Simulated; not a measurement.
**MgHClO (model structure): what the settings do to the optical spectrum**

Aim: to see which settings the spectrum of MgHClO (model structure) depends on, and what each costs. The structure is a model built here, which may or may not match a known phase.

Main program and level: unnamed code; DFT, PBE, plane-wave PAW, default files, scalar-relativistic, independent-particle optical response without local fields.

Report form: the programs' logs are mostly left out.

## 1. Set-up

The cell holds 4 atoms: 1 Cl, 1 Mg, 1 O and 1 H. Cell: a = 3.636 Å, b = 3.636 Å, c = 30.635 Å, α = 90.0°, β = 90.0°, γ = 60.0°. All Cd replaced by Mg in a single layer of CdHClO. Vacuum lies along c. The height across the vacuum is the one that the program set for its solve, not the one typed.

## 2. Relaxation

The structure was built or cut out here, so it is relaxed before any spectrum is computed.

This step: DFT, PBE, plane-wave PAW, default files, scalar-relativistic, relaxation.

input.yaml

```yaml
crystal:
  lattice:
    - [3.63595172, 0.0, 0.0]
    - [1.81797586, 3.14882656, 0.0]
    - [0.0, 0.0, 19.44460935]
  atoms:
    - { symbol: Cl, position: [0.33333333, 0.33333333, 0.41212232] }
    - { symbol: Mg, position: [0.0, 0.0, 0.49804774] }
    - { symbol: O, position: [0.66666667, 0.66666667, 0.54048063] }
    - { symbol: H, position: [0.66666667, 0.66666667, 0.58787768] }
  periodic: [true, true, false]
kpoints:
  mp_grid: { grid: [8, 8, 1] }
scf:
  occupations: { method: fermi_dirac, width: 0.05 }
hamiltonian:
  xc: pbe
  pseudopotentials: { kind: paw }
output:
  forces: true
  stress: true
relax:
  f_tol: 0.02
  max_steps: 50
  cell: {}
```

Launch:

```sh
$ dft run input.yaml --threads 4 --pin off --max-ram 8192MiB --backend cpu --events-out ev --progress --plain --runs-dir out
```

Wall time 14 s (4 threads of Arm Neoverse V2, shared host); peak memory 0.52 GiB.

With the open boundary the program solves in a cell lengthened to 30.6 Å along the normal; volumes below are of that cell.

The steps of the relaxation:

```csv
step,energy less that of the first step (eV),largest force component (eV/Å),volume (Å³)
1,0.0000,2.9408,350.74
2,-0.3695,1.0470,330.79
3,-0.4429,0.3338,323.92
4,-0.4662,0.2643,314.38
5,-0.4710,0.0979,310.50
6,-0.4710,0.0178,310.99
7*,-0.4643,0.0137,310.99
8,-0.4649,0.0047,309.83
9*,-0.4645,0.0046,309.83
```

Relaxation steps marked * repeat the geometry before them on a plane-wave basis chosen anew for their cell, so energy and pressure can jump there.

Forces are held to the 6 operations that the run works with; a distortion that breaks them can't arise in this run.

```csv
cell as run,before,after,change
a (Å),3.636,3.417,-6.0 %
b (Å),3.636,3.417,-6.0 %
```

The atoms that moved most (Å, along periodic axes as changes of fractional coordinates times the final cell, across vacuum about the mean position):

```csv
atom,dx,dy,dz,length
Mg2,0.000,0.000,-0.138,0.138
Cl1,0.000,0.000,0.063,0.063
H4,0.000,0.000,0.061,0.061
O3,0.000,0.000,0.014,0.014
```

The relaxation ends with a largest force component of 0.0046 eV/Å.

## 3. Spectrum

With the density converged, the vertical transitions are summed over the zone.

This step: DFT, PBE, plane-wave PAW, default files, scalar-relativistic, independent-particle optical response without local fields.

input.yaml

```yaml
crystal:
  lattice:
    - [3.4173143825, 0.0, 0.0]
    - [1.7086571912, 2.959481068, 0.0]
    - [0.0, 0.0, 30.6349886327]
  atoms:
    - { symbol: Cl, position: [0.3333333333, 0.3333333333, 0.2636396766] }
    - { symbol: Mg, position: [0.0, 0.0, 0.311603802] }
    - { symbol: O, position: [0.6666666667, 0.6666666667, 0.3435177995] }
    - { symbol: H, position: [0.6666666667, 0.6666666667, 0.3751314104] }
  periodic: [true, true, false]
kpoints:
  mp_grid: { grid: [9, 9, 1] }
scf:
  occupations: { method: fixed }
hamiltonian:
  xc: pbe
  pseudopotentials: { kind: paw }
output:
  optics:
    e_range: [0, 12]
    de: 0.05
    sigma: 0.1
    nscf_kmesh: { grid: [18, 18, 1] }
    bands: { spectra_wanted_up_to: 12 }
```

Run time: 51 s. Hardware: 4 threads; peak memory 1.2 GiB.

Read-outs, printed or worked out from the files:

| Quantity | Value |
| --- | --- |
| static polarisability along x | 0.8954 Å |
| onset (0.5 % absorbance, or the direct gap if higher) | 4.072 eV |
| strongest absorbance peak | 11.47 eV |
| peak absorbance | 16.21 % |
| least direct gap on the mesh | 2.342 eV |
| bands summed | 46 |
| spectra valid up to | 17.00 eV |
| program's estimate of the k-sum error in Im epsilon | 0.07 % |
| electrons in the f-sum | 9.646 |

The absorbance of the free sheet, E ∥ x or y has structure finer than the step of the table below, so its rows give means over 0.25 eV, whole bins alone (the curve runs from 0 to 12 eV). Peaks (eV: height): 9.350: 13.4, 9.900: 12.7, 10.800: 11.6, 11.450: 16.2.

Absorbance of the free sheet, E ∥ x or y against photon energy; means over each step:

photon energy (eV), absorbance of the free sheet, E ∥ x or y (%) and a bar:
```
     2.00        0.0 
     2.25        0.0 
     2.50        0.1 
     2.75        0.1 
     3.00        0.1 
     3.25        0.1 
     3.50        0.1 
     3.75        0.1 
     4.00        0.3 #
     4.25        0.8 ##
     4.50        0.8 #
     4.75        0.7 #
     5.00        0.7 #
     5.25        0.6 #
     5.50        0.7 #
     5.75        0.8 ##
     6.00        0.8 ##
     6.25        0.9 ##
     6.50        1.3 ##
     6.75        1.2 ##
     7.00        1.6 ###
     7.25        1.6 ###
     7.50        2.5 #####
     7.75        2.8 #####
     8.00        3.5 #######
     8.25        5.5 ###########
     8.50        8.8 #################
     8.75       10.6 ####################
     9.00       10.3 ####################
     9.25       12.4 ########################
     9.50       11.6 ######################
     9.75       11.0 #####################
    10.00       11.8 #######################
    10.25       10.2 ####################
    10.50        8.7 #################
    10.75       10.8 #####################
    11.00        9.5 ##################
    11.25       11.5 ######################
    11.50       15.6 ##############################
    11.75       12.1 #######################
```

## 4. Hybrid HSE06

A hybrid functional mixes in exact exchange, which opens the gap towards quasiparticle values at a higher cost.

This step: DFT, HSE06, plane-wave PAW, default files, scalar-relativistic, independent-particle optical response without local fields.

input.yaml: that of step 3 with these lines changed.

```diff
@@ -12,7 +12,8 @@
 kpoints:
-  mp_grid: { grid: [9, 9, 1] }
+  mp_grid: { grid: [5, 5, 1] }
 scf:
   occupations: { method: fixed }
+  n_extra_bands: 18
 hamiltonian:
-  xc: pbe
+  xc: hse06
   pseudopotentials: { kind: paw }
@@ -22,4 +23,4 @@
     de: 0.05
-    sigma: 0.1
-    nscf_kmesh: { grid: [18, 18, 1] }
-    bands: { spectra_wanted_up_to: 12 }
+    sigma: 0.15
+    nscf_kmesh: { grid: [9, 9, 1] }
+    bands: scf
```

The job ended after 18 min (4 threads; peak memory 2.8 GiB).

The run was cut off at the time limit after its SCF cycle had converged; no result of it is taken.

The program's message: “Error: SIGTERM received: cancelled by the caller after 10 completed exchange-term sweep (spin, k) points, in an analysis behind the self-consistent cycle: that cycle's result was reported, and what el …”

## 5. Functional LDA

Another local or semilocal functional on the same cell shows how much of the result is the choice of functional.

This step: DFT, LDA, plane-wave PAW, default files, scalar-relativistic, independent-particle optical response without local fields.

input.yaml: that of step 4 with these lines changed.

```diff
@@ -12,8 +12,7 @@
 kpoints:
-  mp_grid: { grid: [5, 5, 1] }
+  mp_grid: { grid: [9, 9, 1] }
 scf:
   occupations: { method: fixed }
-  n_extra_bands: 18
 hamiltonian:
-  xc: hse06
+  xc: lda
   pseudopotentials: { kind: paw }
@@ -23,4 +22,4 @@
     de: 0.05
-    sigma: 0.15
-    nscf_kmesh: { grid: [9, 9, 1] }
-    bands: scf
+    sigma: 0.1
+    nscf_kmesh: { grid: [18, 18, 1] }
+    bands: { spectra_wanted_up_to: 12 }
```

Wall time 48 s (4 threads); peak memory 1.2 GiB.

Read-outs, printed or worked out from the files:

| Property | Result |
| --- | --- |
| static polarisability along x | 0.9498 Å |
| onset (0.5 % absorbance, or the direct gap if higher) | 4.061 eV |
| strongest absorbance peak | 11.26 eV |
| peak absorbance | 17.20 % |
| least direct gap on the mesh | 2.261 eV |
| spectra valid up to | 17.09 eV |
| program's estimate of the k-sum error in Im epsilon | 0.09 % |
| electrons in the f-sum | 9.779 |

The absorbance of the free sheet has structure finer than the step of the table below, so its rows give means over 0.5 eV, whole bins alone (the curve runs from 0 to 12 eV). Peaks (eV: height): base run 9.35: 13.4, 9.90: 12.7, 10.80: 11.6, 11.45: 16.2; functional LDA 9.20: 12.4, 9.90: 13.1, 11.25: 17.2.

The runs together. Absorbance of the free sheet against photon energy; means over each step:

```csv
photon energy (eV),base run (%),functional LDA (%)
1.5,0,0
2.0,0.00132,0.0102
2.5,0.119,0.152
3.0,0.0925,0.102
3.5,0.0761,0.0837
4.0,0.382,0.416
4.5,0.772,0.958
5.0,0.662,0.828
5.5,0.671,0.766
6.0,0.830,0.989
6.5,1.19,1.23
7.0,1.53,2.16
7.5,2.39,3.18
8.0,3.53,6.58
8.5,8.66,10.4
9.0,10.8,11.0
9.5,11.7,10.5
10.0,11.6,11.3
10.5,9.26,9.76
11.0,10.0,11.5
11.5,14.5,12.9
```

The static polarisability goes from 0.895 to 0.950 Å, the least direct gap goes from 2.34 to 2.26 eV and the onset goes from 4.07 to 4.06 eV, at about the same cost.

## 6. A changed input

In this try the input is made faulty on purpose, to show what that does.

This step: DFT, PBE, plane-wave PAW, default files, scalar-relativistic, independent-particle optical response without local fields.

input.yaml: that of step 5 with these lines changed.

```diff
@@ -15,4 +15,6 @@
   occupations: { method: fixed }
+  n_extra_bands: 1
+  max_iter: 60
 hamiltonian:
-  xc: lda
+  xc: pbe
   pseudopotentials: { kind: paw }
@@ -24,2 +26,2 @@
     nscf_kmesh: { grid: [18, 18, 1] }
-    bands: { spectra_wanted_up_to: 12 }
+    bands: scf
```

Elapsed: 14 s, on 4 threads; peak memory 0.71 GiB.

The run finished. A setting was moved off its sound value on purpose, so it serves as a test and not as the result.

The fault put into the input: too few empty bands for the window (output.optics.bands = "scf" and scf.n_extra_bands = 1).

The cure is to go back to the base run's input.

The static polarisability goes from 0.895 to 0.0942 Å and the least direct gap stays at 2.34 eV, in 28 % of the base run's time.

The runs together. Table of absorbance of the free sheet by photon energy; read off at these points:

```csv
photon energy (eV),sound run (%),this run (%)
1.50,0,0
2.00,0,1.2e-7
2.50,0.154,-
3.00,0.0907,-
3.50,0.0722,-
4.00,0.210,-
4.50,0.744,-
5.00,0.658,-
5.50,0.688,-
6.00,0.828,-
6.50,1.29,-
7.00,1.69,-
7.50,2.69,-
8.00,3.50,-
8.50,8.79,-
9.00,9.99,-
9.35,13.4,-
9.50,11.5,-
9.90,12.7,-
10.00,11.8,-
10.50,8.52,-
10.80,11.6,-
11.00,9.36,-
11.50,16.1,-
12.00,10.1,-
```

## 7. Settings drawn wide

A run with unusual but legal settings.

input.yaml: that of step 6 with these lines changed.

```diff
@@ -15,4 +15,4 @@
   occupations: { method: fixed }
-  n_extra_bands: 1
-  max_iter: 60
+  algorithm: direct_min
+  initial_density: { chi_scale: 0.1 }
 hamiltonian:
@@ -26,2 +26,4 @@
     nscf_kmesh: { grid: [18, 18, 1] }
-    bands: scf
+    bands: { spectra_wanted_up_to: 12 }
+basis:
+  ecutwfc: "550 eV"
```

It took 68 s on 4 threads; peak memory 1.5 GiB; 4.2 min of CPU time.

Read-outs, printed or worked out from the files:

```
static polarisability along x                         : 0.8955 Å
onset (0.5 % absorbance, or the direct gap if higher) : 4.073 eV
strongest absorbance peak                             : 11.46 eV
peak absorbance                                       : 16.25 %
least direct gap on the mesh                          : 2.342 eV
spectra valid up to                                   : 17.01 eV
program's estimate of the k-sum error in Im epsilon   : 0.07 %
electrons in the f-sum                                : 9.656
```

The absorbance of the free sheet has structure finer than the step of the table below, so its rows give means over 0.25 eV, whole bins alone (the curve runs from 0 to 12 eV). Peaks (eV: height): base run 9.350: 13.4, 9.900: 12.7, 10.800: 11.6, 11.450: 16.2; settings drawn wide 9.350: 13.3, 9.900: 12.7, 10.800: 11.7, 11.450: 16.2.

The runs together. The absorbance of the free sheet by photon energy; means over each step:

```csv
photon energy (eV),base run (%),settings drawn wide (%)
2.00,3.7e-5,3.6e-5
2.25,0.0355,0.0353
2.50,0.143,0.143
2.75,0.115,0.115
3.00,0.0912,0.0913
3.25,0.0786,0.0786
3.50,0.0730,0.0731
3.75,0.0909,0.0915
4.00,0.302,0.301
4.25,0.823,0.823
4.50,0.756,0.756
4.75,0.738,0.738
5.00,0.659,0.659
5.25,0.599,0.600
5.50,0.672,0.674
5.75,0.795,0.794
6.00,0.830,0.829
6.25,0.918,0.917
6.50,1.26,1.26
6.75,1.24,1.24
7.00,1.61,1.61
7.25,1.64,1.64
7.50,2.55,2.55
7.75,2.80,2.80
8.00,3.47,3.49
8.25,5.52,5.52
8.50,8.81,8.80
8.75,10.6,10.7
9.00,10.3,10.3
9.25,12.4,12.4
9.50,11.6,11.6
9.75,11.0,11.0
10.00,11.8,11.8
10.25,10.2,10.2
10.50,8.66,8.66
10.75,10.8,10.8
11.00,9.49,9.56
11.25,11.5,11.5
11.50,15.6,15.6
11.75,12.1,12.1
```

The static polarisability stays at 0.895 Å, the least direct gap stays at 2.34 eV and the onset stays at 4.07 eV, at 1.4 times the base run's time.

## 8. Functional PBEsol

The geometry of step 3 again, with the functional changed.

This step: DFT, PBEsol, plane-wave PAW, default files, scalar-relativistic, independent-particle optical response without local fields.

input.yaml: that of step 7 with these lines changed.

```diff
@@ -15,6 +15,4 @@
   occupations: { method: fixed }
-  algorithm: direct_min
-  initial_density: { chi_scale: 0.1 }
 hamiltonian:
-  xc: pbe
+  xc: pbesol
   pseudopotentials: { kind: paw }
@@ -27,3 +25 @@
     bands: { spectra_wanted_up_to: 12 }
-basis:
-  ecutwfc: "550 eV"
```

Total energies of two functionals don't compare.

Elapsed: 42 s, on 4 threads; peak memory 1.2 GiB.

Read-outs, printed or worked out from the files:

```
static polarisability along x                         : 0.9196 Å
onset (0.5 % absorbance, or the direct gap if higher) : 4.123 eV
strongest absorbance peak                             : 11.39 eV
peak absorbance                                       : 16.17 %
least direct gap on the mesh                          : 2.378 eV
spectra valid up to                                   : 16.99 eV
electrons in the f-sum                                : 9.703
```

The absorbance of the free sheet has structure finer than the step of the table below, so its rows give means over 0.25 eV, whole bins alone (the curve runs from 0 to 12 eV). Peaks (eV: height): base run 9.350: 13.4, 9.900: 12.7, 10.800: 11.6, 11.450: 16.2; functional PBEsol 9.250: 12.4, 9.900: 12.6, 10.700: 11.7, 11.400: 16.2.

The runs together. The absorbance of the free sheet by photon energy; means over each step:

```csv
photon energy (eV),base run (%),functional PBEsol (%)
2.00,3.7e-5,0
2.25,0.0355,0.0219
2.50,0.143,0.145
2.75,0.115,0.126
3.00,0.0912,0.0992
3.25,0.0786,0.0847
3.50,0.0730,0.0788
3.75,0.0909,0.100
4.00,0.302,0.199
4.25,0.823,0.823
4.50,0.756,0.848
4.75,0.738,0.809
5.00,0.659,0.719
5.25,0.599,0.656
5.50,0.672,0.747
5.75,0.795,0.879
6.00,0.830,0.875
6.25,0.918,1.00
6.50,1.26,1.35
6.75,1.24,1.34
7.00,1.61,1.85
7.25,1.64,2.02
7.50,2.55,3.07
7.75,2.80,3.23
8.00,3.47,4.19
8.25,5.52,8.03
8.50,8.81,9.87
8.75,10.6,11.3
9.00,10.3,10.8
9.25,12.4,12.1
9.50,11.6,10.3
9.75,11.0,11.1
10.00,11.8,12.1
10.25,10.2,9.48
10.50,8.66,9.12
10.75,10.8,11.0
11.00,9.49,9.25
11.25,11.5,13.5
11.50,15.6,14.7
11.75,12.1,10.8
```

The static polarisability goes from 0.895 to 0.920 Å, the least direct gap goes from 2.34 to 2.38 eV and the onset goes from 4.07 to 4.12 eV, at about the same cost.

## 9. Cost and result

Missteps, static runs and runs along another axis are left out of this table.

Times are for 4 threads of Arm Neoverse V2, shared host. Results by setting:

```csv
no.,run,static polarisability along x (Å),least direct gap on the mesh (eV),"onset (0.5 % absorbance, or the direct gap if higher) (eV)",time,memory (GiB)
1,spectrum,0.8954,2.342,4.072,51 s,1.2
2,functional LDA,0.9498,2.261,4.061,48 s,1.2
3,settings drawn wide,0.8955,2.342,4.073,68 s,1.5
4,functional PBEsol,0.9196,2.378,4.123,42 s,1.2
```

## 10. Results

| Item | Value |
| --- | --- |
| static polarisability along x | 0.895 Å |
| onset (0.5 % absorbance, or the direct gap if higher) | 4.07 eV |
| strongest absorbance peak | 11.5 eV |
| peak absorbance | 16.2 % |

In words: The static polarisability, missteps apart, moves most in “functional LDA” (+6 %) and “functional PBEsol” (+3 %). It changes by under 1 % in “settings drawn wide”. The absorbance passes 0.5 % only at 4.07 eV, 1.73 eV above the least direct gap: the lowest transitions are weak or forbidden for this polarisation, or few states take part. Across the runs of step 9 the static polarisability along x runs from 0.895 Å (spectrum) to 0.950 Å (functional LDA), while the wall time spans a factor of 1.6. Excitons and phonon-assisted transitions are missing, and so are local fields; PBE gaps are as a rule too small, which pulls the onset down and the polarisability up. In the base run ε includes the program's bounded estimate of what the bands above those summed add. In the base run the cell is 30.6 Å high, and the in-plane polarisability is (ε − 1) times that height over 4π; a run in another cell uses its own height. Besides steps told in other documents, this task had 1 step that ran out of time; those not told in a step above aren't shown.

[Logs are printed without paths, hosts, clocks, repeated set-up lines and the standing remarks that a program may print on its own settings, such as how far it seeks lower states.]

[Hosts, paths, dates, database ids (printed as entryN), source tags and the programs' standing remarks are cut or masked in the printed files.]
